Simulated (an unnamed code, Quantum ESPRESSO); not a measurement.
# Mode couplings of Ir (Fm-3m) in a second program

Aim: mode couplings and λ of Ir (Fm-3m) by double-delta sums in Quantum ESPRESSO. The first relaxation steps of the session are not shown, so no cell shown is the starting entry, unless a step says so.

Method: DFT PBE, scalar-relativistic, plane waves, PAW; PAW set soft_1, in the first sound run; inputs show where later runs differ, in the unnamed code and Quantum ESPRESSO 7.5.

Report form: the programs' logs are mostly left out.

## (1) The cell after earlier relaxation steps

It takes space group Fm-3m (No. 225, cubic). Conventional cell: a = 3.876 Å, b = 3.876 Å, c = 3.876 Å, α = 90.00°, β = 90.00°, γ = 90.00°. Ir has 12 Ir at 2.74 Å nearest.

## (2) Relaxing cell and atoms

Lattice constant and positions set the bands and the force constants, so the cell is relaxed first. Earlier relaxation steps are not shown.

input.yaml reads:

```yaml
crystal:
  lattice:
    - [0.0, 1.9378803339, 1.9378803339]
    - [1.9378803339, 0.0, 1.9378803339]
    - [1.9378803339, 1.9378803339, 0.0]
  atoms:
    - { symbol: Ir, position: [0.0, 0.0, 0.0] }
kpoints:
  mp_grid: { grid: [14, 14, 14] }
hamiltonian:
  xc: pbe
  pseudopotentials: { kind: paw, paw: { folder: soft_1 } }
scf:
  occupations: { method: gaussian, width: 0.1 }
output:
  forces: true
  stress: true
  eigenvalues: true
relax:
  adjacent_minimum: "off"
  f_tol: 0.005
  max_steps: 80
  cell: { stress_tol: 0.05 }
```

The run is started by

```
> dft run input.yaml --threads 4 --pin off --max-ram 12288MiB --backend cpu --events-out ev --progress --plain --runs-dir out
```

Elapsed: 1.8 s, on 4 threads of Arm Neoverse V1, shared host; peak memory 0.28 GiB.

The steps of the relaxation:

| step | energy less that of the first step (eV) | largest force component (eV/Å) | pressure (GPa) | volume (Å³) |
| --- | --- | --- | --- | --- |
| 1 | 0.0000 | 0.0000 | -1.25 | 14.55 |
| 2 | 0.0005 | 0.0000 | 2.44 | 14.40 |
| 3 | -0.0002 | 0.0000 | -0.02 | 14.50 |
| 4 | -0.0002 | 0.0000 | -0.02 | 14.50 |

The log counts 1 steps on a newly chosen plane-wave basis, not all of them marked here; energy and pressure can jump at such steps. Relaxation step 2 was tried and not accepted.

| conventional cell, symmetrised | before | after | change |
| --- | --- | --- | --- |
| a (Å) | 3.876 | 3.871 | -0.1 % |
| b (Å) | 3.876 | 3.871 | -0.1 % |
| c (Å) | 3.876 | 3.871 | -0.1 % |
| volume (Å³/atom) | 14.55 | 14.50 | -0.4 % |

The relaxed structure:

```
Ir
1.0
     0.00000    1.93557    1.93557
     1.93557    0.00000    1.93557
     1.93557    1.93557    0.00000
Ir
1
Direct
  0.00000 0.00000 0.00000
```

Numbers from this step:

```yaml
pressure: -0.01629 GPa
volume_per_atom: 14.50 Å³/atom
metallic_on_mesh: yes
gap_on_the_k_mesh: 0 eV
```

The largest force is now zero by symmetry and the largest stress component 0.016 GPa.

## (3) Second program, ground state

ph.x needs a tightly converged ground state on the same k mesh; the cell is that of the step before.

This step: DFT PBE, scalar-relativistic, plane waves, GBRV ultrasoft pseudopotentials (Quantum ESPRESSO 7.5).

pw.in reads:

```
&control
   calculation = 'scf'
   prefix = 'x'
   outdir = './tmp'
   pseudo_dir = './pseudo'
   tprnfor = .true.
   tstress = .true.
/
&system
   ibrav = 0
   nat = 1
   ntyp = 1
   ecutwfc = 45.0
   ecutrho = 360.0
   occupations = 'smearing'
   smearing = 'fd'
   degauss = 0.00734986
   nbnd = 15
/
&electrons
   conv_thr = 1.0d-11
   mixing_beta = 0.5
/
ATOMIC_SPECIES
 Ir    192.2170  Ir.upf
CELL_PARAMETERS angstrom
     0.000000000    1.935567220    1.935567220
     1.935567220    0.000000000    1.935567220
     1.935567220    1.935567220    0.000000000
ATOMIC_POSITIONS crystal
 Ir     0.000000000   0.000000000   0.000000000
K_POINTS automatic
 12 12 12 0 0 0
```

The run is started by

```
> OMP_NUM_THREADS=1 mpirun -n 4 pw.x -nk 4 -in pw.in > pw.x.log
```

This step gave:

| Property | Result |
| --- | --- |
| pressure | -0.3380 GPa |

With these potentials, mesh and smearing the cell is at -0.34 GPa.

## (4) Second program, linear response: Fermi–Dirac smearing of 0.1 eV

ph.x gives each mode's frequency and linewidth; λ of a mode follows from Gaussian double-delta sums over the k mesh, here at four widths.

ph.in reads:

```
phonons and couplings
&inputph
   prefix = 'x'
   outdir = './tmp'
   tr2_ph = 1.0d-15
   fildyn = 'x.dyn'
   fildvscf = 'dvscf'
   ldisp = .true.
   nq1 = 3
   nq2 = 3
   nq3 = 3
   electron_phonon = 'simple'
   el_ph_ngauss = 0
   el_ph_sigma = 0.00734986
   el_ph_nsigma = 4
   alpha_mix(1) = 0.5
   amass(1) = 192.217
/
```

The run is started by

```
> OMP_NUM_THREADS=1 mpirun -n 4 ph.x -nk 4 -in ph.in > ph.x.log
```

This step gave:

```yaml
highest_frequency_solved_or_plainly_interpolated: 185.9 cm⁻¹
omega_log_against_width: 18.92, 17.57, 17.04, 16.85 meV, at widths 0.1 to 0.4 eV
```

As ph.x prints them, no sum rule imposed; at the zone centre the sum is no linewidth. Double-delta sums:

| q1 | q2 | q3 | star | mode | omega (meV) | lambda_q, sigma 0.1 eV | lambda_q, sigma 0.2 eV | lambda_q, sigma 0.3 eV | lambda_q, sigma 0.4 eV | half width at sigma 0.2 (meV) |
| --- | --- | --- | --- | --- | --- | --- | --- | --- | --- | --- |
| 0 | 0 | 0 | 1 | 1 | 0.3613 | 0 | 0 | 0 | 0 | 0 |
| 0 | 0 | 0 | 1 | 2 | 0.3613 | 0 | 0 | 0 | 0 | 0 |
| 0 | 0 | 0 | 1 | 3 | 0.3613 | 0 | 0 | 0 | 0 | 0 |
| 0 | 0 | 0.3333 | 8 | 1 | 12.12 | 0.171 | 0.1723 | 0.1745 | 0.1801 | 0.02308 |
| 0 | 0 | 0.3333 | 8 | 2 | 12.12 | 0.171 | 0.1723 | 0.1745 | 0.1801 | 0.02308 |
| 0 | 0 | 0.3333 | 8 | 3 | 22.75 | 0.0789 | 0.0906 | 0.0937 | 0.0939 | 0.0428 |
| 0 | 0.3333 | 0.3333 | 6 | 1 | 15.85 | 0.0103 | 0.1035 | 0.1264 | 0.1355 | 0.0237 |
| 0 | 0.3333 | 0.3333 | 6 | 2 | 15.85 | 0.0103 | 0.1035 | 0.1264 | 0.1355 | 0.0237 |
| 0 | 0.3333 | 0.3333 | 6 | 3 | 23.05 | 0.3307 | 0.1419 | 0.0997 | 0.0933 | 0.06878 |
| 0 | 0.3333 | -0.3333 | 12 | 1 | 15.18 | 0.011 | 0.1041 | 0.1965 | 0.2453 | 0.02188 |
| 0 | 0.3333 | -0.3333 | 12 | 2 | 18.93 | 0.0319 | 0.1776 | 0.2449 | 0.2586 | 0.05802 |
| 0 | 0.3333 | -0.3333 | 12 | 3 | 19.95 | 1.19 | 0.4976 | 0.3331 | 0.2914 | 0.1806 |

Mean over the q mesh without its centre; few wavevectors enter, so none of the widths can be taken as converged. Table of coupling constant λ, lambda by Gaussian width:

| Gaussian width (eV) | coupling constant λ, lambda |
| --- | --- |
| 0.100 | 0.780 |
| 0.200 | 0.574 |
| 0.300 | 0.575 |
| 0.400 | 0.591 |

λ runs from 0.780 at 0.1 eV to 0.591 at 0.4 eV.

## (5) Deformation potentials: PseudoDojo files, cutoff 925.187 eV, Fermi–Dirac smearing of 0.1 eV

The exported deformation potentials allow the same Gaussian double-delta sums that other programs print.

This step: DFT PBE, scalar-relativistic, plane waves, PseudoDojo norm-conserving pseudopotentials (unnamed code).

input.yaml reads:

```yaml
crystal:
  lattice:
    - [0.0, 1.9355672199, 1.9355672199]
    - [1.9355672199, 0.0, 1.9355672199]
    - [1.9355672199, 1.9355672199, 0.0]
  atoms:
    - { symbol: Ir, position: [0.0, 0.0, 0.0] }
kpoints:
  mp_grid: { grid: [10, 10, 10] }
hamiltonian:
  xc: pbe
  pseudopotentials: { kind: nc, accuracy: standard }
scf:
  occupations: { method: fermi_dirac, width: 0.1 }
  n_extra_bands: 10
output:
  eigenvalues: true
basis:
  ecutwfc: 925.187
phonons:
  method: dfpt
  qmesh: [2, 2, 2]
  temperatures: { t_max: 1000, t_step: 50 }
  qpath:
    path:
      - [[0.0, 0.0, 0.0], [0.5, 0.0, 0.5], [0.625, 0.25, 0.625]]
      - [[0.375, 0.375, 0.75], [0.0, 0.0, 0.0], [0.5, 0.5, 0.5], [0.5, 0.25, 0.75], [0.5, 0.0, 0.5]]
    npoints: 10
  electron_phonon_deformation_potentials: { window_half_width: 2.5 }
```

The run is started by

```
> dft run input.yaml --threads 4 --pin off --max-ram 12288MiB --backend cpu --events-out ev --progress --plain --runs-dir out
```

Run time: 10 s. Hardware: 4 threads; peak memory 1 GiB; 36 s of CPU time.

This step gave:

* zero point energy: 0.02509 eV/cell
* share of imaginary modes in the plain interpolation between solved wavevectors: 0
* highest frequency, solved or plainly interpolated: 193.1 cm⁻¹
* Debye temperature (second moment): 258 K

Allen's double-delta sum on the run's k mesh, delta = exp(-(x/sigma)^2)/(sigma sqrt(pi)); at the zone centre the sum is no linewidth. Double-delta sums:

| q1 | q2 | q3 | star | mode | omega (meV) | lambda_q, sigma 0.05 eV | lambda_q, sigma 0.1 eV | lambda_q, sigma 0.2 eV | lambda_q, sigma 0.3 eV | lambda_q, sigma 0.4 eV | half width at sigma 0.2 (meV) | <D²> at sigma 0.2 ((eV/Å)²) | nesting at sigma 0.2 (1/eV²) |
| --- | --- | --- | --- | --- | --- | --- | --- | --- | --- | --- | --- | --- | --- |
| 0 | 0 | -0.5 | 4 | 1 | 13.52 | 5.82e-9 | 0.006097 | 0.0714 | 0.107 | 0.1287 | 0.02155 | 2.78 | 0.1135 |
| 0 | 0 | -0.5 | 4 | 2 | 13.52 | 5.82e-9 | 0.006097 | 0.0714 | 0.107 | 0.1287 | 0.02155 | 2.78 | 0.1135 |
| 0 | 0 | -0.5 | 4 | 3 | 23.94 | 2.58e-9 | 0.002734 | 0.03263 | 0.0445 | 0.05107 | 0.03087 | 3.982 | 0.1135 |
| 0 | -0.5 | -0.5 | 3 | 1 | 17.38 | 0.001967 | 0.1555 | 0.2084 | 0.2047 | 0.1909 | 0.104 | 3.659 | 0.416 |
| 0 | -0.5 | -0.5 | 3 | 2 | 17.38 | 0.001967 | 0.1555 | 0.2084 | 0.2047 | 0.1909 | 0.104 | 3.659 | 0.416 |
| 0 | -0.5 | -0.5 | 3 | 3 | 22.68 | 1.357 | 0.4719 | 0.2383 | 0.1807 | 0.1503 | 0.2023 | 7.116 | 0.416 |

Mean over the q mesh without its centre; few wavevectors enter, so none of the widths can be taken as converged. Table of coupling constant λ, lambda by Gaussian width:

| Gaussian width (eV) | coupling constant λ, lambda |
| --- | --- |
| 0.050 | 0.583 |
| 0.100 | 0.344 |
| 0.200 | 0.381 |
| 0.300 | 0.401 |
| 0.400 | 0.404 |

Among the solved wavevectors the lowest mode, translations apart, is 109 cm⁻¹, so these are real on this k mesh.

## (6) Second program, ground state

This step: DFT PBE, scalar-relativistic, plane waves, PseudoDojo 0.4.1 norm-conserving pseudopotentials (Quantum ESPRESSO 7.5).

pw.in, as its differences from that of step 3:

```diff
@@ -12,4 +12,4 @@
    ntyp = 1
-   ecutwfc = 45.0
-   ecutrho = 360.0
+   ecutwfc = 68.0
+   ecutrho = 272.0
    occupations = 'smearing'
@@ -17,3 +17,3 @@
    degauss = 0.00734986
-   nbnd = 15
+   nbnd = 16
 /
@@ -32,2 +32,2 @@
 K_POINTS automatic
- 12 12 12 0 0 0
+ 10 10 10 0 0 0
```

The run is started by

```
> OMP_NUM_THREADS=1 mpirun -n 4 pw.x -nk 4 -in pw.in > pw.x.log
```

This step gave:

```
pressure : -0.584 GPa
```

With these potentials, mesh and smearing the cell is at -0.58 GPa.

## (7) Phonons and couplings with ph.x: Fermi–Dirac smearing of 0.1 eV

ph.in, as its differences from that of step 4:

```diff
@@ -8,5 +8,5 @@
    ldisp = .true.
-   nq1 = 3
-   nq2 = 3
-   nq3 = 3
+   nq1 = 2
+   nq2 = 2
+   nq3 = 2
    electron_phonon = 'simple'
```

The run is started by

```
> OMP_NUM_THREADS=1 mpirun -n 4 ph.x -nk 4 -in ph.in > ph.x.log
```

Numbers from this step:

| Quantity | Value |
| --- | --- |
| omega log against width | 20.25, 17.97, 17.3, 16.94 meV, at widths 0.1 to 0.4 eV |

As ph.x prints them, no sum rule imposed; at the zone centre the sum is no linewidth. Double-delta sums:

| q1 | q2 | q3 | star | mode | omega (meV) | lambda_q, sigma 0.1 eV | lambda_q, sigma 0.2 eV | lambda_q, sigma 0.3 eV | lambda_q, sigma 0.4 eV | half width at sigma 0.2 (meV) |
| --- | --- | --- | --- | --- | --- | --- | --- | --- | --- | --- |
| 0 | 0 | 0 | 1 | 1 | 0.3632 | 0 | 0 | 0 | 0 | 0 |
| 0 | 0 | 0 | 1 | 2 | 0.3632 | 0 | 0 | 0 | 0 | 0 |
| 0 | 0 | 0 | 1 | 3 | 0.3632 | 0 | 0 | 0 | 0 | 0 |
| 0 | 0 | -0.5 | 4 | 1 | 13.52 | 0.0061 | 0.0714 | 0.107 | 0.1287 | 0.02155 |
| 0 | 0 | -0.5 | 4 | 2 | 13.52 | 0.0061 | 0.0714 | 0.107 | 0.1287 | 0.02155 |
| 0 | 0 | -0.5 | 4 | 3 | 23.94 | 0.0027 | 0.0326 | 0.0445 | 0.0511 | 0.03089 |
| 0 | -0.5 | -0.5 | 3 | 1 | 17.38 | 0.1555 | 0.2085 | 0.2048 | 0.1909 | 0.104 |
| 0 | -0.5 | -0.5 | 3 | 2 | 17.38 | 0.1555 | 0.2085 | 0.2048 | 0.1909 | 0.104 |
| 0 | -0.5 | -0.5 | 3 | 3 | 22.68 | 0.4716 | 0.2381 | 0.1806 | 0.1502 | 0.2023 |

Mean over the q mesh without its centre; few wavevectors enter, so none of the widths can be taken as converged. Table of coupling constant λ, lambda by Gaussian width:

| Gaussian width (eV) | coupling constant λ, lambda |
| --- | --- |
| 0.100 | 0.344 |
| 0.200 | 0.381 |
| 0.300 | 0.401 |
| 0.400 | 0.404 |

λ runs from 0.344 at 0.1 eV to 0.404 at 0.4 eV.

## (8) Results

```json
{
  "phonon run of the rows without a label of their own": "PBE, q 2×2×2, k 10×10×10",
  "coupling λ by Gaussian sums at 0.2 eV, Quantum ESPRESSO, GBRV, cutoff 612 eV, q 3×3×3, k 12×12×12": "0.574",
  "coupling λ by Gaussian sums at 0.2 eV, the unnamed code, PseudoDojo, cutoff 925 eV, q 2×2×2, k 10×10×10": "0.381",
  "coupling λ by Gaussian sums at 0.2 eV, Quantum ESPRESSO, PseudoDojo, cutoff 925 eV, q 2×2×2, k 10×10×10": "0.381"
}
```

Under gradient-corrected functionals ph.x can misplace modes where the density is low; no frozen-phonon run checks these frequencies. With the same potentials, cutoff and meshes the two programs' mean λ differ by under 0.1 % over the four widths. In the last run that gave them, λ from the Gaussian sums is steady within 18 % between widths of 0.1 and 0.4 eV; these sums hold few wavevectors and leave out the zone centre. Spin–orbit coupling, left out here, matters for Ir.

[Logs are printed without paths, hosts, clocks, repeated set-up lines and the standing remarks that a program may print on its own settings, such as how far it seeks lower states.]

[Hosts, paths, dates, database ids (printed as entryN), source tags and the programs' standing remarks are cut or masked in the printed files.]
